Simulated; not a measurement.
**LaZn (Pm-3m): Grüneisen parameters**

Wanted: mode Grüneisen parameters of LaZn (Pm-3m).

Program: an electronic-structure code. Level of theory: DFT PBEsol, scalar-relativistic, plane waves, PAW; PAW set soft_1. Results are calculated unless marked as measured.

## Step 1: The starting structure

Symmetry: Pm-3m, No. 221, cubic system. The conventional cell has a = 3.688 Å, b = 3.688 Å, c = 3.688 Å, α = 90.00°, β = 90.00°, γ = 90.00°. Nearest to La lie 8 Zn at 3.19 Å. Nearest to Zn lie 8 La at 3.19 Å. Farther neighbours are not listed.

## Step 2: Response at finite wavevector

The cell comes from relaxations at this level that are not shown. Stability and thermal properties need the whole zone. Linear response on a 4×4×4 q mesh gives force constants as far as a supercell of that size would.

Contents of input.yaml:

```yaml
crystal:
  lattice:
    - [3.6880917547, 0.0, 0.0]
    - [0.0, 3.6880917547, 0.0]
    - [0.0, 0.0, 3.6880917547]
  atoms:
    - { symbol: La, position: [0.5, 0.5, 0.5] }
    - { symbol: Zn, position: [0.0, 0.0, 0.0] }
kpoints:
  mp_grid: { grid: [12, 12, 12] }
hamiltonian:
  xc: pbesol
  pseudopotentials: { kind: paw, paw: { folder: soft_1 }, xc_functional: pbe }
scf:
  occupations: { method: methfessel_paxton, width: 0.2 }
output:
  eigenvalues: true
phonons:
  method: dfpt
  qmesh: [4, 4, 4]
  temperatures: { t_max: 1000, t_step: 50 }
  qpath:
    path:
      - [[0.0, 0.0, 0.0], [0.0, 0.5, 0.0], [0.5, 0.5, 0.0], [0.0, 0.0, 0.0], [0.5, 0.5, 0.5], [0.0, 0.5, 0.0]]
      - [[0.5, 0.5, 0.5], [0.5, 0.5, 0.0]]
    npoints: 10
```

The run is started by

```
$ dft run input.yaml --threads 4 --pin off --max-ram 10240MiB --backend cpu --events-out ev --progress --plain --runs-dir out
```

Numbers of over 12 decimals in the logs are rounded to 6 here.

What it wrote:

```text
Engine: dft, aarch64-unknown-linux-gnu
Pseudopotentials: kind: paw
Pseudopotential: La, paw, valence charge 11, recommended cutoff 420 eV (normal), soft_1/La.paw
Pseudopotential: Zn, paw, valence charge 12, recommended cutoff 420 eV (normal), soft_1/Zn.paw
Functional definition: PBEsol
  exchange = pbesol_x
  correlation = pbesol_c
Crystal: 2 atoms, lattice volume = 50.166 Å³
Basis set: ecut = 420 eV, 949 PW (Γ), exchange–correlation on 50×50×50 points (8 copies of the dense FFT grid, shifted against one another)
Bands: 16, of which v1, the nominal top of the filled ones, is band 12 counted from 1 (11 counted from 0)
Symmetry: 48 space group operations
k-points: 84 of 1728
Non-local potential: La, projectors of the file, l = 0: 3, l = 1: 2, l = 2: 2, l = 3: 3
Non-local potential: Zn, projectors of the file, l = 0: 2, l = 1: 2, l = 2: 3, l = 3: 1
PAW form: soft (Blöchl's): semilocal exchange-correlation on the pseudo side does not see the compensation charge
PAW frozen core: La, regenerated for the run's functional, and the local potential with it (the file was generated under x = pbe(κ = 0.804, μ = 0.219515), c = pbe(β = 0.066725))
PAW frozen core: Zn, regenerated for the run's functional, and the local potential with it (the file was generated under x = pbe(κ = 0.804, μ = 0.219515), c = pbe(β = 0.066725))
PAW one-centre angular grid: La, 590 points (default); XC on 64 Gauss nodes
PAW one-centre angular grid: Zn, 590 points (default); XC on 64 Gauss nodes
Initial density: superposition of atomic densities (chi_scale 0.1, normalization cell, long waves kept (reshape's long-wave potential 0.00 eV rms))
Initial wavefunctions: pseudopotential atomic-orbital guess
Functional: x = pbesol(κ = 0.804, μ = 0.123457), c = pbesol(β = 0.046)
SCF iter   1: F=—  HF=-9444.244704 eV  |F-HF|=—  |Δ(HF+E_count)|=         —  Δρ=1.17e-1  dr2=5.95e0  ethr=3.10e-3  ⟨swp⟩=4.7  Hψ=6545  notcnv=0
preconditioner: auto → none  [metal: Δε(μ)=0.046 eV  Ē_g=8.198 eV  σ=0.200 eV  W_gap=0.19  n_scr=6 (ndim 8)  ℏωp=24.0 eV  f_vac=0.000  D(μ)=2.09/eV (n_scr^D=18)  sad-step TF]
SCF iter   2: F=—  HF=-9443.277516 eV  |F-HF|=—  |Δ(HF+E_count)|=   9.67e-1  S|Δr|=    0.00e0  Δρ=3.62e-2  dr2=1.03e0  ethr=3.10e-3  ⟨swp⟩=2.2  Hψ=2995  notcnv=0
SCF iter   3: F=—  HF=-9442.947683 eV  |F-HF|=—  |Δ(HF+E_count)|=   3.30e-1  S|Δr|=    0.00e0  Δρ=1.16e-2  dr2=6.09e-2  ethr=3.10e-3  ⟨swp⟩=2.9  Hψ=3083  notcnv=0
SCF iter   4: F=—  HF=-9442.934412 eV  |F-HF|=—  |Δ(HF+E_count)|=   1.33e-2  S|Δr|=    0.00e0  Δρ=2.56e-3  dr2=2.29e-3  ethr=2.65e-4  ⟨swp⟩=2.0  Hψ=3025  notcnv=0
SCF iter   5: F=—  HF=-9442.936604 eV  |F-HF|=—  |Δ(HF+E_count)|=   2.19e-3  S|Δr|=    0.00e0  Δρ=2.50e-3  dr2=1.64e-3  ethr=9.98e-6  ⟨swp⟩=2.0  Hψ=2529  notcnv=0
SCF iter   6: F=—  HF=-9442.936954 eV  |F-HF|=—  |Δ(HF+E_count)|=   3.50e-4  S|Δr|=    0.00e0  Δρ=1.50e-3  dr2=7.07e-4  ethr=7.12e-6  ⟨swp⟩=1.4  Hψ=1416  notcnv=0
SCF iter   7: F=—  HF=-9442.936831 eV  |F-HF|=—  |Δ(HF+E_count)|=   1.23e-4  S|Δr|=    0.00e0  Δρ=5.32e-4  dr2=9.40e-5  ethr=3.07e-6  ⟨swp⟩=2.5  Hψ=1922  notcnv=0
SCF iter   8: F=—  HF=-9442.936808 eV  |F-HF|=—  |Δ(HF+E_count)|=   2.29e-5  S|Δr|=    0.00e0  Δρ=7.25e-6  dr2=2.05e-8  ethr=4.09e-7  ⟨swp⟩=2.0  Hψ=1954  notcnv=0
SCF iter   9: F=—  HF=-9442.936809 eV  |F-HF|=—  |Δ(HF+E_count)|=   8.49e-7  S|Δr|=    0.00e0  Δρ=3.12e-6  dr2=2.04e-9  ethr=8.91e-11  ⟨swp⟩=2.5  Hψ=2418  notcnv=0
SCF iter  10: F=—  HF=-9442.936809 eV  |F-HF|=—  |Δ(HF+E_count)|=  1.11e-10  S|Δr|=    0.00e0  Δρ=4.01e-7  dr2=2.52e-11  ethr=8.86e-12  ⟨swp⟩=2.0  Hψ=1768  notcnv=0
SCF iter  11: F=-9442.936809 eV  HF=-9442.936809 eV  |F-HF|=5.46e-12  |Δ(HF+E_count)|=  7.28e-12  S|Δr|=    0.00e0  Δρ=3.91e-8  dr2=2.34e-13  ethr=1.00e-12  ⟨swp⟩=6.4  Hψ=7033  notcnv=0
SCF 1 converged in 11 iterations: F = -9442.936809 eV  dr2 = 2.34e-13
  greatest PAW one-centre occupation: 0.983 electrons in one spin orbital (limit 2), on the Zn atom at site 1 (counted from 0), in its partial waves of l = 2
phonons: the bands overlap, so this run is a metal and interpolates without the dipole-dipole term. If the crystal is really an insulator or semiconductor, its LO-TO splitting is missing
NSCF: frozen V_eff on 84 k-points
NSCF: frozen V_eff on 196 k-points
DFPT response loops at q = (0, 0, 0) (fractional): preconditioner auto → Kerker (q_TF=auto, 2.396 Å⁻¹) (partly filled bands, converged f_vac=0.000); β = 1.00, the filter's whole step (`scf.mixing.beta` (0.50) is not read by the response loops under this deck's `scf.mixing.preconditioner`; to damp them name `kerker` or `kerker_dos`, under which they read `scf.mixing.beta`, and type it under 1.00, their step now; both keys bind the ground state too); Broyden in place of MSR1
NSCF: frozen V_eff on 1176 k-points
DFPT response loops at q = (0, 0, 0.25) (fractional): mixed as the last ones told, above
NSCF: frozen V_eff on 686 k-points
DFPT response loops at q = (0, 0, -0.5) (fractional): mixed as the last ones told, above
NSCF: frozen V_eff on 2016 k-points
DFPT response loops at q = (0, 0.25, 0.25) (fractional): mixed as the last ones told, above
NSCF: frozen V_eff on 1176 k-points
DFPT response loops at q = (0, 0.25, -0.5) (fractional): mixed as the last ones told, above
NSCF: frozen V_eff on 686 k-points
DFPT response loops at q = (0, -0.5, -0.5) (fractional): mixed as the last ones told, above
NSCF: frozen V_eff on 1872 k-points
DFPT response loops at q = (0.25, 0.25, 0.25) (fractional): mixed as the last ones told, above
NSCF: frozen V_eff on 2016 k-points
DFPT response loops at q = (0.25, 0.25, -0.5) (fractional): mixed as the last ones told, above
NSCF: frozen V_eff on 1176 k-points
DFPT response loops at q = (0.25, -0.5, -0.5) (fractional): mixed as the last ones told, above
NSCF: frozen V_eff on 392 k-points
DFPT response loops at q = (-0.5, -0.5, -0.5) (fractional): mixed as the last ones told, above
SCF converged after 11 iterations
Stability not checked: this state was not tested for a lower state beside it, because cold or Methfessel-Paxton smearing, or corrected tetrahedra, fill the levels in a way that the test cannot read (fill_not_monotonic; see scf.lower_state_search)
Free energy (F): -9442.936809 eV
Harris-Foulkes:  -9442.936809 eV  (|F-HF|=5.46e-12)
Internal energy: -9442.940857 eV  (E = F + TS)
E sigma→0 (E₀):  -9442.937821 eV
Entropy (-TS):   0.004048 eV (2.024 meV/atom)
Fermi energy:    11.215859 eV
--- Per-component energies (eV) ---
  E_band       = 14.431294
  E_kinetic    = 334.527757
  E_local      = -2254.150881  (includes V_loc(G=0)·N_el)
  E_nonlocal   = 905.590165
  E_hartree    = 857.089624
  E_xc         = -220.093595
  E_vxc        = -196.652443  (∫ρ·V_xc dr)
  E_paw        = -7185.758326  (= ΣΔE_a)
  E_vpaw       = -489.062270  (= ΣTr[D̂ρ^β])
  E_aug_tail   = -0.000259  (compensation charges beyond the density's cutoff)
  E_ewald      = -1881.111734
  E_core_change = 0.966392  (= ΣΔE_core)
  E_smearing   = 0.004048  (= −TS)
  E_closure    = -0.000000  (closes the sum)
  Σ components = -9442.936809   (vs F -9442.936809, Δ=0.00e0)
--- Band table (eV; the first three rows and the last of 84) ---
  k-point 0: bands = [... 8 lower, 4.2985, 5.0435, 10.7666, 10.7666, 13.0162, 13.0162, 13.0162, 13.1649]
  k-point 1: bands = [... 8 lower, 4.2993, 5.1657, 10.7934, 10.8391, 12.9454, 13.0049, 13.0049, 13.1504]
  k-point 2: bands = [... 8 lower, 4.3017, 5.5099, 10.8702, 10.9457, 12.7758, 12.9594, 12.9594, 13.1074]
  k-point 83: bands = [... 8 lower, 4.4278, 8.9708, 8.9708, 8.9708, 9.6211, 13.2033, 13.2033, 13.2033]
--- Phonons (Γ-DFPT): 2 representative perturbations + reference (Σ response iterations 6) ---
  ASR residual: 9.731e-5 → 0.000e0 eV/Å²; symmetrization residual: 6.749e-6 eV/Å²
  ASR residual per site (eV/Å²): 2.33e-5 9.73e-5
  Γ frequencies (cm⁻¹): 0.00 0.00 0.00 120.94 120.94 120.94
--- Phonons (arbitrary-q DFPT): 10 irreducible q on the 4×4×4 mesh ---
  q = [0.0000, 0.0000, 0.0000] (star 1, of the zone-centre solve; hermiticity 5.64e-6, symmetrization 2.37e-12): -0.00 -0.00 0.00 120.94 120.94 120.94
  q = [0.0000, 0.0000, 0.2500] (star 6, 4 solved perturbations in 1848 linear systems a pass and spin channel, the states on 588 of 1728 k-point pairs; hermiticity 2.12e-6, symmetrization 3.35e-13): 52.00 52.00 64.65 119.55 119.55 122.51
  q = [0.0000, 0.0000, -0.5000] (star 3, 4 solved perturbations in 1078 linear systems a pass and spin channel, the states on 343 of 1728 k-point pairs; hermiticity 1.60e-13, symmetrization 4.55e-13): 82.59 82.59 89.90 108.28 108.28 108.73
  q = [0.0000, 0.2500, 0.2500] (star 12, 4 solved perturbations in 3108 linear systems a pass and spin channel, the states on 1008 of 1728 k-point pairs; hermiticity 1.55e-6, symmetrization 6.81e-13): 34.09 58.47 94.87 105.01 114.65 123.45
  q = [0.0000, 0.2500, -0.5000] (star 12, 6 solved perturbations on 588 of 1728 k-point pairs; hermiticity 2.36e-6, symmetrization 1.62e-13): 50.80 66.00 71.90 108.30 121.05 123.04
  q = [0.0000, -0.5000, -0.5000] (star 3, 4 solved perturbations in 1078 linear systems a pass and spin channel, the states on 343 of 1728 k-point pairs; hermiticity 2.45e-6, symmetrization 5.72e-13): -12.65 -12.65 64.04 106.19 133.63 133.63
  q = [0.2500, 0.2500, 0.2500] (star 8, 2 solved perturbations on 936 of 1728 k-point pairs; hermiticity 1.42e-6, symmetrization 1.08e-12): 63.85 63.85 71.89 114.77 120.37 120.37
  q = [0.2500, 0.2500, -0.5000] (star 12, 4 solved perturbations in 3108 linear systems a pass and spin channel, the states on 1008 of 1728 k-point pairs; hermiticity 1.72e-6, symmetrization 3.49e-13): 44.21 70.77 98.99 100.78 120.74 129.10
  q = [0.2500, -0.5000, -0.5000] (star 6, 4 solved perturbations in 1848 linear systems a pass and spin channel, the states on 588 of 1728 k-point pairs; hermiticity 1.49e-6, symmetrization 8.66e-13): 56.95 56.95 89.59 107.87 135.35 135.35
  q = [-0.5000, -0.5000, -0.5000] (star 1, 2 solved perturbations on 196 of 1728 k-point pairs; hermiticity 2.46e-13, symmetrization 4.88e-13): 102.53 102.53 102.53 120.21 120.21 120.21
  sum rule: each row above includes the acoustic sum rule's correction from the zone centre's row sums; it moved no ω² by more than (0.64 cm⁻¹)²
  mesh force constants: q→R imaginary residual 2.87e-18; ASR residual 9.731e-5 → 0.000e0 eV/Å²; symmetrization residual 4.441e-15 eV/Å²
  interpolated dispersion: 62 rows × 6 modes
  density of states and harmonic sums: on the 20×20×20 q-mesh, interpolated from the force constants of a 4×4×4 supercell (no non-analytic term)
  largest difference from the sums on the solved wave vectors: F 4.29e-2 eV, S 5.45e-5 and C_V 1.17e-5 eV/K
  zero-point energy: 0.033857 eV/cell   skipped modes (ω ≤ 0): 9, of them read as no rigid motion or as one in doubt: 6 (5.250e-3 modes/cell left out, lowest -12.65 cm⁻¹)   left out of the sums: 9.37e-4 of the cell's modes: C_V's classical limit lies that fraction below 3 k_B per atom; for a crystal, a wire or a layer, F and S can be off by more, and a phonons.interpolated_qmesh denser along its periods is the remedy for the sampling
```

It took 7.9 min on 4 threads of Arm Neoverse V1, shared host; peak memory 2.5 GiB; 31 min of CPU time.

In the SCF lines HF is the Harris–Foulkes energy and dr2 the Hartree energy of the density residual, in eV; the loop may stop once dr2 is under the threshold and the program's other checks hold. Hψ counts applications of the Hamiltonian.

This step gave:

```
volume per atom                                         : 25.08 Å³
gap on the k-mesh                                       : 0 eV
sum-rule residual before enforcement                    : 9.73e-5 eV/Å²
lowest frequency on the path                            : -12.65 cm⁻¹
point group                                             : m-3m
highest frequency on the path or at a solved wavevector : 135.7 cm⁻¹
highest optical mode at the zone centre (no LO-TO term) : 120.9 cm⁻¹
lowest optical zone-centre mode                         : 120.9 cm⁻¹
lowest mode on the q mesh (acoustic modes at Γ apart)   : -12.65 cm⁻¹
```

Frequencies (cm⁻¹) solved at each irreducible wavevector; negative means imaginary. Frequencies by wavevector, by row:

```csv
q in reciprocal lattice units,star,mode 1,mode 2,mode 3,mode 4,mode 5,mode 6
0 0 0,1,0,0,0,120.9,120.9,120.9
0 0 0.25,6,52,52,64.7,119.5,119.5,122.5
0 0 -0.5,3,82.6,82.6,89.9,108.3,108.3,108.7
0 0.25 0.25,12,34.1,58.5,94.9,105,114.7,123.5
0 0.25 -0.5,12,50.8,66,71.9,108.3,121,123
0 -0.5 -0.5,3,-12.7,-12.7,64,106.2,133.6,133.6
0.25 0.25 0.25,8,63.9,63.9,71.9,114.8,120.4,120.4
0.25 0.25 -0.5,12,44.2,70.8,99,100.8,120.7,129.1
0.25 -0.5 -0.5,6,57,57,89.6,107.9,135.3,135.3
-0.5 -0.5 -0.5,1,102.5,102.5,102.5,120.2,120.2,120.2
```

Symmetry leaves 10 wavevectors to solve. The lowest mode among them, the acoustic zeros apart, lies at q = (0, -0.5, -0.5) and is imaginary, 12.7i cm⁻¹, so the energy falls along it.

## Step 3: Relaxing at another volume, volume ratio 0.97

The volume is scaled by 0.97 and held; symmetry leaves nothing to relax, so this is a single point. The modes can then be followed against volume.

input.yaml, the sections that differ from step 2:

```yaml
crystal:
  lattice:
    - [3.6508357554, 0.0, 0.0]
    - [0.0, 3.6508357554, 0.0]
    - [0.0, 0.0, 3.6508357554]
  atoms:
    - { symbol: La, position: [0.5, 0.5, 0.5] }
    - { symbol: Zn, position: [0.0, 0.0, 0.0] }
output:
  forces: true
  stress: true
  eigenvalues: true
# kpoints, hamiltonian, scf: as in step 2
# phonons: removed
```

What it wrote:

```text
[...]
Crystal: 2 atoms, lattice volume = 48.661 Å³
Basis set: ecut = 420 eV, 949 PW (Γ), exchange–correlation on 50×50×50 points (8 copies of the dense FFT grid, shifted against one another)
Bands: 16, of which v1, the nominal top of the filled ones, is band 12 counted from 1 (11 counted from 0)
Symmetry: 48 space group operations
[...]
k-points: 84 of 1728
[...]
--- Band table (eV; the first three rows and the last of 84) ---
  k-point 0: bands = [... 8 lower, 4.6708, 5.3879, 11.1492, 11.1492, 13.5015, 13.5015, 13.5015, 13.6545]
  k-point 1: bands = [... 8 lower, 4.6718, 5.5160, 11.1761, 11.2288, 13.4270, 13.4885, 13.4885, 13.6389]
  k-point 2: bands = [... 8 lower, 4.6743, 5.8746, 11.2536, 11.3567, 13.2468, 13.4362, 13.4362, 13.5925]
  k-point 83: bands = [... 8 lower, 4.8085, 9.2866, 9.2866, 9.2866, 10.0441, 13.7021, 13.7021, 13.7021]
[key lines of the parts left out:]
SCF converged after 10 iterations
Free energy (F): -9442.928849 eV
Fermi energy:    11.624685 eV
P = ⅓ Tr σ = 1.7285 GPa (17.285 kbar)
```

The job ended after 1.9 s (4 threads; peak memory 0.39 GiB).

Numbers from this step:

```yaml
pressure: 1.728 GPa
volume_per_atom: 24.33 Å³
```

The run ends at a pressure of 1.73 GPa.

## Step 4: Phonons at the other volume, volume ratio 0.97

The phonons are repeated at this volume on the same k and q meshes.

Edit input.yaml of step 3 so:

```diff
@@ -16,4 +16,11 @@
 output:
-  forces: true
-  stress: true
   eigenvalues: true
+phonons:
+  method: dfpt
+  qmesh: [4, 4, 4]
+  temperatures: { t_max: 1000, t_step: 50 }
+  qpath:
+    path:
+      - [[0.0, 0.0, 0.0], [0.0, 0.5, 0.0], [0.5, 0.5, 0.0], [0.0, 0.0, 0.0], [0.5, 0.5, 0.5], [0.0, 0.5, 0.0]]
+      - [[0.5, 0.5, 0.5], [0.5, 0.5, 0.0]]
+    npoints: 10
```

What it wrote:

```text
[...]
Crystal: 2 atoms, lattice volume = 48.661 Å³
Basis set: ecut = 420 eV, 949 PW (Γ), exchange–correlation on 50×50×50 points (8 copies of the dense FFT grid, shifted against one another)
Bands: 16, of which v1, the nominal top of the filled ones, is band 12 counted from 1 (11 counted from 0)
Symmetry: 48 space group operations
k-points: 84 of 1728
[...]
SCF iter   1: F=—  HF=-9444.276546 eV  |F-HF|=—  |Δ(HF+E_count)|=         —  Δρ=1.22e-1  dr2=6.17e0  ethr=3.10e-3  ⟨swp⟩=4.7  Hψ=6518  notcnv=0
[...]
SCF iter  11: F=-9442.928849 eV  HF=-9442.928849 eV  |F-HF|=5.46e-12  |Δ(HF+E_count)|=  2.73e-11  S|Δr|=    0.00e0  Δρ=1.49e-7  dr2=5.17e-12  ethr=1.00e-12  ⟨swp⟩=7.1  Hψ=7604  notcnv=0
SCF 1 converged in 11 iterations: F = -9442.928849 eV  dr2 = 5.17e-12
[...]
NSCF: frozen V_eff on 84 k-points
[...]
SCF converged after 11 iterations
[...]
Free energy (F): -9442.928849 eV
[...]
Internal energy: -9442.933095 eV  (E = F + TS)
E sigma→0 (E₀):  -9442.929910 eV
Entropy (-TS):   0.004246 eV (2.123 meV/atom)
Fermi energy:    11.624684 eV
[...]
--- Band table (eV; the first three rows and the last of 84) ---
  k-point 0: bands = [... 8 lower, 4.6708, 5.3879, 11.1492, 11.1492, 13.5015, 13.5015, 13.5015, 13.6545]
  k-point 1: bands = [... 8 lower, 4.6718, 5.5160, 11.1761, 11.2288, 13.4270, 13.4885, 13.4885, 13.6389]
  k-point 2: bands = [... 8 lower, 4.6743, 5.8746, 11.2536, 11.3567, 13.2468, 13.4362, 13.4362, 13.5925]
  k-point 83: bands = [... 8 lower, 4.8085, 9.2866, 9.2866, 9.2866, 10.0441, 13.7021, 13.7021, 13.7021]
[...]
ASR residual: 2.071e-4 → 0.000e0 eV/Å²; symmetrization residual: 7.065e-6 eV/Å²
  ASR residual per site (eV/Å²): 1.59e-4 2.07e-4
  Γ frequencies (cm⁻¹): 0.00 0.00 0.00 128.28 128.28 128.28
--- Phonons (arbitrary-q DFPT): 10 irreducible q on the 4×4×4 mesh ---
[...]
interpolated dispersion: 62 rows × 6 modes
[...]
```

The job ended after 7.6 min (4 threads; peak memory 2.4 GiB).

This step gave:

```
sum-rule residual before enforcement                    : 2.07e-4 eV/Å²
lowest frequency on the path                            : -26.64 cm⁻¹
highest frequency on the path or at a solved wavevector : 143.5 cm⁻¹
highest optical mode at the zone centre (no LO-TO term) : 128.3 cm⁻¹
lowest optical zone-centre mode                         : 128.3 cm⁻¹
lowest mode on the q mesh (acoustic modes at Γ apart)   : -26.64 cm⁻¹
```

Frequencies (cm⁻¹) solved at each irreducible wavevector; negative means imaginary. Frequencies by wavevector, by row:

```csv
q in reciprocal lattice units,star,mode 1,mode 2,mode 3,mode 4,mode 5,mode 6
0 0 0,1,0,0,0,128.3,128.3,128.3
0 0 0.25,6,54.1,54.1,67.4,126.3,126.3,129.5
0 0 -0.5,3,86,86,93.3,113.7,113.9,113.9
0 0.25 0.25,12,32.1,61.4,99.1,110.5,120.8,131.6
0 0.25 -0.5,12,50.3,65.8,75.5,113.8,128.8,131.1
0 -0.5 -0.5,3,-26.6,-26.6,67.9,111.7,141.3,141.3
0.25 0.25 0.25,8,65.3,65.3,73.5,121.9,127.8,127.8
0.25 0.25 -0.5,12,43.6,71,103.1,106.6,128.6,137
0.25 -0.5 -0.5,6,55.8,55.8,93.3,113.8,143,143
-0.5 -0.5 -0.5,1,108.1,108.1,108.1,123.6,123.6,123.6
```

The highest optical mode at the zone centre (no LO-TO term) is 128.3 cm⁻¹, +7.3 cm⁻¹ against the base run.

(Continued in part 2 of 2.)

[Logs are printed without paths, hosts, clocks, repeated set-up lines and the standing remarks that a program may print on its own settings, such as how far it seeks lower states.]

[Hosts, paths, dates, database ids (printed as entryN), source tags and the programs' standing remarks are cut or masked in the printed files.]
